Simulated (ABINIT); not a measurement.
# CsPbI2Br (P4/mmm): one start, several treatments of the self-energy, part 2 of 2

Wanted: the gap of CsPbI2Br (P4/mmm) under several approximations, with cost.

ABINIT 10.8.3; PBE and many-body steps on it, plane waves. Known limits of the many-body steps: not at the basis limit; exchange with frozen shells missing; no spin-orbit coupling; coarse k mesh.

So far. Step 5 (G0W0, Hybertsen-Louie plasmon pole): Against G0W0 in ABINIT (2×2×2 mesh, 277 bands, screening to 122.5 eV, Godby-Needs plasmon pole), the gap moves by +0.045 eV. Step 6 (G0W0, von der Linden-Horsch plasmon pole): Against G0W0 in ABINIT (2×2×2 mesh, 277 bands, screening to 122.5 eV, Godby-Needs plasmon pole), the gap moves by +0.032 eV.

### 7. G0W0, Engel-Farid plasmon pole

Level of this step: G0W0 on PBE, plane waves, norm-conserving pseudopotentials (ABINIT).

Contents of run.abi:

```
acell 3*1.0 Angstrom
rprim 
  6.375296000000 0.000000000000 0.000000000000
  0.000000000000 6.375296000000 0.000000000000
  0.000000000000 0.000000000000 5.962220000000
ntypat 4
znucl 55 82 53 35
natom 5
typat 1 2 3 3 4
xred 
  0.500000000000 0.500000000000 0.500000000000
  0.000000000000 0.000000000000 0.000000000000
  0.000000000000 0.500000000000 0.000000000000
  0.500000000000 0.000000000000 0.000000000000
  0.000000000000 0.000000000000 0.500000000000
pp_dirpath "pseudos"
pseudos "Cs.upf, Pb.upf, I.upf, Br.upf"
ecut 31
ngkpt 2 2 2
nshiftk 1
shiftk 0 0 0
kptopt 1
chksymbreak 0
istwfk *1
occopt 1
irdwfk 1
optdriver 4
nband 277
gwcalctyp 0
ecutsigx 31
symsigma 1
nkptgw 2
kptgw 
  0.5000000000 0.5000000000 0.5000000000
  0.0000000000 0.0000000000 0.0000000000
bdgw 
  21 24
  21 24
ecuteps 4.5
irdscr 1
ppmodel 4
indata_prefix "in"
outdata_prefix "out"
tmpdata_prefix "tmp"
```

Launch:

```
OMP_NUM_THREADS=1 mpirun -n 4 abinit run.abi > log
```

Numbers of over 12 decimals in the logs are rounded to 6 here.

Output:

```text
.Version 10.8.3 of ABINIT. v10.8.2 released Aug 2026.

 Symmetries : space group P4/m m m (#123); Bravais tP (primitive tetrag.)
[... echo of the input left out ...]
== DATASET  1 ==================================================================
-   mpi_nproc: 4, omp_nthreads: 1 (-1 if OMP is not activated)

--- !DatasetInfo
iteration_state: {dtset: 1, }
dimensions: {natom: 5, nkpt: 6, mband: 277, nsppol: 1, nspinor: 1, nspden: 1, mpw: 13544, }
cutoff_energies: {ecut:  31.0, pawecutdg:  -1.0, }
[...]
Band     E0 <VxcDFT>   SigX SigC(E0)      Z dSigC/dE  Sig(E)    E-E0       E
[...]
23   4.212  -5.717  -2.343  -3.260   0.821  -0.218  -5.623   0.094   4.306
       24   5.103  -5.996  -2.567  -3.184   0.819  -0.220  -5.795   0.201   5.305

== END DATASET(S) ==============================================================
================================================================================

 -outvars: echo values of variables after computation  --------
           etotal      0.0000000000E+00
            nband         277
             nkpt           6
          spgroup         123
 [... the other variables as echoed above ...]

 Calculation completed.
```

Wall time 52 s (4 MPI ranks of Arm Neoverse V2, shared host); peak memory 3.3 GiB; 3.4 min of CPU time.

This step gave:

```yaml
g0w0_gap_on_the_points_computed: 2.259 eV
starting_gap_on_the_mesh: 1.465 eV
k_of_the_valence_top: 0.5, 0.5, 0.5
k_of_the_conduction_bottom: 0.5, 0.5, 0.5
least_direct_g0w0_gap_on_the_computed_points: 2.259 eV
```

Against G0W0 in ABINIT (2×2×2 mesh, 277 bands, screening to 122.5 eV, Godby-Needs plasmon pole), the gap moves by +0.075 eV.

### 8. One-shot Hartree-Fock

This step: one-shot Hartree-Fock on PBE, plane waves, norm-conserving pseudopotentials.

Edit run.abi of step 7 so:

```diff
@@ -27,4 +27,4 @@
 optdriver 4
-nband 277
-gwcalctyp 0
+nband 26
+gwcalctyp 5
 ecutsigx 31
@@ -38,5 +38,4 @@
   21 24
-ecuteps 4.5
-irdscr 1
-ppmodel 4
+ixc_sigma 40
+fftgw 31
 indata_prefix "in"
```

Output:

```text
.Version 10.8.3 of ABINIT. v10.8.2 released Aug 2026.

 Symmetries : space group P4/m m m (#123); Bravais tP (primitive tetrag.)
[... echo of the input left out ...]
== DATASET  1 ==================================================================
-   mpi_nproc: 4, omp_nthreads: 1 (-1 if OMP is not activated)

--- !DatasetInfo
iteration_state: {dtset: 1, }
dimensions: {natom: 5, nkpt: 6, mband: 26, nsppol: 1, nspinor: 1, nspden: 1, mpw: 13544, }
cutoff_energies: {ecut:  31.0, pawecutdg:  -1.0, }
[...]
Band     E0 <VxcDFT>   SigX SigC(E0)      Z dSigC/dE  Sig(E)    E-E0       E
[...]
23   4.212  -5.717  -2.343   0.000   1.000   0.000  -2.343   3.374   7.586
       24   5.103  -5.996  -2.567   0.000   1.000   0.000  -2.567   3.430   8.533

== END DATASET(S) ==============================================================
================================================================================

 -outvars: echo values of variables after computation  --------
           etotal      0.0000000000E+00
            nband          26
             nkpt           6
          spgroup         123
 [... the other variables as echoed above ...]

 Calculation completed.
```

Wall time 5.2 s (4 MPI ranks); peak memory 0.32 GiB; 20 s of CPU time.

This step gave:

```yaml
quasiparticle_gap_on_the_points_computed: 6.463 eV
starting_gap_on_the_mesh: 1.465 eV
k_of_the_valence_top: 0.5, 0.5, 0.5
k_of_the_conduction_bottom: 0.5, 0.5, 0.5
least_direct_quasiparticle_gap_on_the_computed_points: 6.463 eV
```

Against G0W0 in ABINIT (2×2×2 mesh, 277 bands, screening to 122.5 eV, Godby-Needs plasmon pole), the gap moves by +4.279 eV.

### 9. Screening, 2×2×2 mesh, 277 bands, screening to 122.5 eV

This step: RPA screening on PBE, plane waves, norm-conserving pseudopotentials.

Edit run.abi of step 8 so:

```diff
@@ -26,16 +26,14 @@
 irdwfk 1
-optdriver 4
-nband 26
-gwcalctyp 5
-ecutsigx 31
-symsigma 1
-nkptgw 2
-kptgw 
-  0.5000000000 0.5000000000 0.5000000000
-  0.0000000000 0.0000000000 0.0000000000
-bdgw 
-  21 24
-  21 24
-ixc_sigma 40
-fftgw 31
+optdriver 3
+nband 277
+ecuteps 4.5
+inclvkb 2
+awtr 1
+symchi 1
+gwcalctyp 2
+nfreqre 16
+freqremax 40 eV
+nfreqim 8
+spmeth 1
+nomegasf 120
 indata_prefix "in"
```

Output:

```text
.Version 10.8.3 of ABINIT. v10.8.2 released Aug 2026.

 Symmetries : space group P4/m m m (#123); Bravais tP (primitive tetrag.)
[... echo of the input left out ...]
== DATASET  1 ==================================================================
-   mpi_nproc: 4, omp_nthreads: 1 (-1 if OMP is not activated)

--- !DatasetInfo
iteration_state: {dtset: 1, }
dimensions: {natom: 5, nkpt: 6, mband: 277, nsppol: 1, nspinor: 1, nspden: 1, mpw: 13544, }
cutoff_energies: {ecut:  31.0, pawecutdg:  -1.0, }
electrons: {nelect:   4.40000000E+01, charge:   0.00000000E+00, occopt:   1.00000000E+00, tsmear:   1.00000000E-02, }

 SCREENING: Calculation of the susceptibility and dielectric matrices

 Based on a program developped by R.W. Godby, V. Olevano, G. Onida, and L. Reining.
 Incorporated in ABINIT by V. Olevano, G.-M. Rignanese, and M. Torrent.
.Using double precision arithmetic ; gwpc =  8

[... cell and pseudopotentials left out ...]
--------------------------------------------------------------------------------

 ==== K-mesh for the wavefunctions ====
 Number of points in the irreducible wedge :     6
[... list of points left out ...]
 Together with 16 symmetry operations and time-reversal symmetry
 yields     8 points in the full Brillouin Zone.

 ==== Q-mesh for the screening function ====
 Number of points in the irreducible wedge :     6
[... list of points left out ...]
 Together with 16 symmetry operations and time-reversal symmetry
 yields     8 points in the full Brillouin Zone.

 setmesh: FFT mesh size selected  =    45x   45x   40
          total number of points  =        81000

 vcoul_init : cutoff-mode = AUXILIARY_FUNCTION
 q-points for optical limit:   1
     1)      0.000010    0.000020    0.000030

- screening: taking advantage of time-reversal symmetry
- Maximum band index for partially occupied states nbvw = 22
- Remaining bands to be divided among processors   nbcw = 255
- Number of bands treated by each node ~63

 Number of electrons calculated from density =   44.0000; Expected =   44.0000
 average of density, n =  0.026906
 r_s =    2.0702
 omega_plasma =   15.8227 [eV]

 calculating chi0 at frequencies [eV] :
  1    0.000000E+00    0.000000E+00
  2    2.666667E+00    0.000000E+00
  3    5.333333E+00    0.000000E+00
[...]
23    0.000000E+00    4.029754E+01
 24    0.000000E+00    5.673938E+01

--------------------------------------------------------------------------------
  q-point number  1        q = ( 0.000000, 0.000000, 0.000000) [r.l.u.]
--------------------------------------------------------------------------------
[... chi0 elements left out ...]
  [... further frequencies ...]

 No. of calculated frequencies >  15, stop printing
 For q-point:  0.000010 0.000020 0.000030
  dielectric constant =  10.2283
  dielectric constant without local fields =  11.7758

  Average fulfillment of the sum rule on Im[epsilon] for q-point    1 :     92.36  [%]
[... wings left out ...]
  q-point number  2        q = ( 0.500000, 0.000000, 0.000000) [r.l.u.]
--------------------------------------------------------------------------------
[... chi0 elements left out ...]
  [... further frequencies ...]

 No. of calculated frequencies >  15, stop printing
  Average fulfillment of the sum rule on Im[epsilon] for q-point    2 :     99.90  [%]

 [... 4 further q-points ...]
```

It took 6.2 min on 4 MPI ranks; peak memory 6.3 GiB.

This step gave:

```
ε∞ with local fields, on this mesh, along the program's q direction : 10.23
the same without local fields                                       : 11.78
plasma frequency                                                    : 15.82 eV
plane waves in the screening matrix                                 : 727
```

### 10. G0W0, contour deformation

This step: G0W0 on PBE, plane waves, norm-conserving pseudopotentials.

Edit run.abi of step 9 so:

```diff
@@ -26,14 +26,17 @@
 irdwfk 1
-optdriver 3
+optdriver 4
 nband 277
+gwcalctyp 2
+ecutsigx 31
+symsigma 1
+nkptgw 2
+kptgw 
+  0.5000000000 0.5000000000 0.5000000000
+  0.0000000000 0.0000000000 0.0000000000
+bdgw 
+  21 24
+  21 24
 ecuteps 4.5
-inclvkb 2
-awtr 1
-symchi 1
-gwcalctyp 2
-nfreqre 16
-freqremax 40 eV
-nfreqim 8
-spmeth 1
-nomegasf 120
+irdscr 1
+gwmem 01
 indata_prefix "in"
```

Output:

```text
.Version 10.8.3 of ABINIT. v10.8.2 released Aug 2026.

 Symmetries : space group P4/m m m (#123); Bravais tP (primitive tetrag.)
[... echo of the input left out ...]
== DATASET  1 ==================================================================
-   mpi_nproc: 4, omp_nthreads: 1 (-1 if OMP is not activated)

--- !DatasetInfo
iteration_state: {dtset: 1, }
dimensions: {natom: 5, nkpt: 6, mband: 277, nsppol: 1, nspinor: 1, nspden: 1, mpw: 13544, }
cutoff_energies: {ecut:  31.0, pawecutdg:  -1.0, }
[...]
Band     E0 <VxcDFT>   SigX SigC(E0)      Z dSigC/dE  Sig(E)    E-E0       E
[...]
24   5.103  -5.996  -2.567  -3.113   0.812  -0.231  -5.739   0.257   5.361
       24   0.000   0.000   0.000  -0.001   0.000   0.000  -0.001  -0.001  -0.001

== END DATASET(S) ==============================================================
================================================================================

 -outvars: echo values of variables after computation  --------
           etotal      0.0000000000E+00
            nband         277
             nkpt           6
          spgroup         123
 [... the other variables as echoed above ...]

 Calculation completed.
```

It took 72 s on 4 MPI ranks; peak memory 3.6 GiB; 4.8 min of CPU time.

This step gave:

* G0W0 gap on the points computed: 2.255 eV
* starting gap on the mesh: 1.465 eV
* k of the valence top: 0.5, 0.5, 0.5
* k of the conduction bottom: 0.5, 0.5, 0.5
* least direct G0W0 gap on the computed points: 2.255 eV

Against G0W0 in ABINIT (2×2×2 mesh, 277 bands, screening to 122.5 eV, Godby-Needs plasmon pole), the gap moves by +0.071 eV.

### 11. Screening, 2×2×2 mesh, 277 bands, screening to 122.5 eV

This step: RPA screening on PBE, plane waves, norm-conserving pseudopotentials.

Edit run.abi of step 10 so:

```diff
@@ -26,17 +26,11 @@
 irdwfk 1
-optdriver 4
+optdriver 3
 nband 277
-gwcalctyp 2
-ecutsigx 31
-symsigma 1
-nkptgw 2
-kptgw 
-  0.5000000000 0.5000000000 0.5000000000
-  0.0000000000 0.0000000000 0.0000000000
-bdgw 
-  21 24
-  21 24
 ecuteps 4.5
-irdscr 1
-gwmem 01
+inclvkb 2
+awtr 1
+symchi 1
+gwcalctyp 1
+nfreqre 0
+nfreqim 16
 indata_prefix "in"
```

Output:

```text
.Version 10.8.3 of ABINIT. v10.8.2 released Aug 2026.

 Symmetries : space group P4/m m m (#123); Bravais tP (primitive tetrag.)
[... echo of the input left out ...]
== DATASET  1 ==================================================================
-   mpi_nproc: 4, omp_nthreads: 1 (-1 if OMP is not activated)

--- !DatasetInfo
iteration_state: {dtset: 1, }
dimensions: {natom: 5, nkpt: 6, mband: 277, nsppol: 1, nspinor: 1, nspden: 1, mpw: 13544, }
cutoff_energies: {ecut:  31.0, pawecutdg:  -1.0, }
[...]
No. of calculated frequencies >  15, stop printing
 For q-point:  0.000010 0.000020 0.000030
  dielectric constant =   9.9835
  dielectric constant without local fields =  11.4790

  Average fulfillment of the sum rule on Im[epsilon] for q-point    1 :     92.35  [%]
[... wings left out ...]
  q-point number  2        q = ( 0.500000, 0.000000, 0.000000) [r.l.u.]
--------------------------------------------------------------------------------
[... chi0 elements left out ...]
  [... further frequencies ...]

 No. of calculated frequencies >  15, stop printing
  Average fulfillment of the sum rule on Im[epsilon] for q-point    2 :     99.90  [%]

 [... 4 further q-points ...]
```

Wall time 12 min (4 MPI ranks); peak memory 4.3 GiB; 50 min of CPU time.

This step gave:

| Quantity | Value |
| --- | --- |
| ε∞ with local fields, on this mesh, along the program's q direction | 9.983 |
| the same without local fields | 11.48 |
| plasma frequency | 15.82 eV |
| plane waves in the screening matrix | 727 |

### 12. G0W0, analytic continuation

This step: G0W0 on PBE, plane waves, norm-conserving pseudopotentials.

Edit run.abi of step 11 so:

```diff
@@ -26,11 +26,19 @@
 irdwfk 1
-optdriver 3
+optdriver 4
 nband 277
+gwcalctyp 1
+ecutsigx 31
+symsigma 1
+nkptgw 2
+kptgw 
+  0.5000000000 0.5000000000 0.5000000000
+  0.0000000000 0.0000000000 0.0000000000
+bdgw 
+  21 24
+  21 24
 ecuteps 4.5
-inclvkb 2
-awtr 1
-symchi 1
-gwcalctyp 1
-nfreqre 0
-nfreqim 16
+irdscr 1
+nomegasi 12
+omegasimax 25 eV
+gwmem 01
 indata_prefix "in"
```

Output:

```text
.Version 10.8.3 of ABINIT. v10.8.2 released Aug 2026.

 Symmetries : space group P4/m m m (#123); Bravais tP (primitive tetrag.)
[... echo of the input left out ...]
== DATASET  1 ==================================================================
-   mpi_nproc: 4, omp_nthreads: 1 (-1 if OMP is not activated)

--- !DatasetInfo
iteration_state: {dtset: 1, }
dimensions: {natom: 5, nkpt: 6, mband: 277, nsppol: 1, nspinor: 1, nspden: 1, mpw: 13544, }
cutoff_energies: {ecut:  31.0, pawecutdg:  -1.0, }
[...]
Band     E0 <VxcDFT>   SigX SigC(E0)      Z dSigC/dE  Sig(E)    E-E0       E
[...]
24   3.312  -5.996  -2.567  -3.106   0.816  -0.225  -5.734   0.262   3.574
       24   0.000   0.000   0.000  -0.034  -0.017  -0.026  -0.033  -0.033  -0.033

== END DATASET(S) ==============================================================
================================================================================

 -outvars: echo values of variables after computation  --------
           etotal      0.0000000000E+00
            nband         277
             nkpt           6
          spgroup         123
 [... the other variables as echoed above ...]

 Calculation completed.
```

The job ended after 1.8 min (4 MPI ranks; peak memory 4.7 GiB).

Numbers from this step:

```yaml
g0w0_gap_on_the_points_computed: 2.146 eV
starting_gap_on_the_mesh: 1.465 eV
k_of_the_valence_top: 0.5, 0.5, 0.5
k_of_the_conduction_bottom: 0.5, 0.5, 0.5
least_direct_g0w0_gap_on_the_computed_points: 2.146 eV
```

Against G0W0 in ABINIT (2×2×2 mesh, 277 bands, screening to 122.5 eV, Godby-Needs plasmon pole), the gap moves by −0.038 eV.

### 13. The runs together

Times are wall times on 4 MPI ranks of Arm Neoverse V2, shared host, good to a factor of about two. A run's time includes the screening step that it read.

```
                                     run   mesh  bands  screening cutoff (eV)  DFT gap (eV)  gap on the mesh (eV)  direct (eV)  ε∞ used     time
          G0W0, Godby-Needs plasmon pole  2×2×2    277                  122.5         1.465                 2.184        2.184     9.98  5.3 min
      G0W0, Hybertsen-Louie plasmon pole  2×2×2    277                  122.5         1.465                 2.229        2.229     9.98  5.3 min
G0W0, von der Linden-Horsch plasmon pole  2×2×2    277                  122.5         1.465                 2.216        2.216     9.98  4.8 min
          G0W0, Engel-Farid plasmon pole  2×2×2    277                  122.5         1.465                 2.259        2.259     9.98  4.8 min
                   one-shot Hartree-Fock  2×2×2      -                      -         1.465                 6.463        6.463        -    5.2 s
               G0W0, contour deformation  2×2×2    277                  122.5         1.465                 2.255        2.255    10.23  7.4 min
             G0W0, analytic continuation  2×2×2    277                  122.5         1.465                 2.146        2.146     9.98   14 min
```

### 14. Summary of results

| Item | Value |
| --- | --- |
| G0W0, Godby-Needs plasmon pole | 2.184 eV |
| G0W0, Hybertsen-Louie plasmon pole | 2.229 eV |
| G0W0, von der Linden-Horsch plasmon pole | 2.216 eV |
| G0W0, Engel-Farid plasmon pole | 2.259 eV |
| one-shot Hartree-Fock | 6.463 eV |
| G0W0, contour deformation | 2.255 eV |
| G0W0, analytic continuation | 2.146 eV |
| known limits | not at the basis limit; exchange with frozen shells missing; no spin-orbit coupling; coarse k mesh |

G0W0, Hybertsen-Louie plasmon pole: +0.045 eV against G0W0, Godby-Needs plasmon pole. G0W0, von der Linden-Horsch plasmon pole: +0.032 eV against G0W0, Godby-Needs plasmon pole. G0W0, Engel-Farid plasmon pole: +0.075 eV against G0W0, Godby-Needs plasmon pole. One-shot Hartree-Fock: +4.279 eV against G0W0, Godby-Needs plasmon pole. G0W0, contour deformation: +0.071 eV against G0W0, Godby-Needs plasmon pole. G0W0, analytic continuation: −0.038 eV against G0W0, Godby-Needs plasmon pole. Bare exchange alone opens the gap to 6.46 eV; against G0W0, correlation takes back 4.28 eV. Bands and cutoff are finite, so the gap is not at the basis limit. The miss can reach some tenths of an eV and take either sign; the mesh is an error of its own. In the G0W0 runs levels were corrected at 2 k points alone, so a gap called «on the mesh» is the least over those, and an edge elsewhere would be missed. The 2×2×2 mesh is coarse for this cell, which bears on the long-range parts of exchange and screening. Where an edge is built on 6p states of lead, bismuth or thallium, scalar-relativistic gaps usually stand too wide, by a few tenths to over one eV. The norm-conserving file of at least one element keeps a d shell over frozen s and p shells of the same row. Exchange with those shells is missing from the self-energy, an error of 0.3 to 0.9 eV in cases checked, whose sign depends on which edge lies on those atoms. The many-body steps are scalar-relativistic: spin-orbit coupling is not in them.

[Paths, hosts, dates, memory and timing lines, banners, echoed tables and standing remarks are left out of the program output.]

[Logs are printed without paths, hosts, clocks, repeated set-up lines and the standing remarks that a program may print on its own settings, such as how far it seeks lower states.]

[Runs of the session that timed out or met a known fault of the program may be left out.]

[Hosts, paths, dates, database ids (printed as entryN), source tags and the programs' standing remarks are cut or masked in the printed files.]

[G0W0 gaps are taken among the corrected bands and points alone; a level outside them can change the order at an edge.]

[Where the unnamed code stands beside ABINIT at settings called matched, ABINIT's density can come from a denser mesh and the files from another edition; pairs whose starting gaps differed by over 0.03 eV were left out, so agreement reads better than it is.]
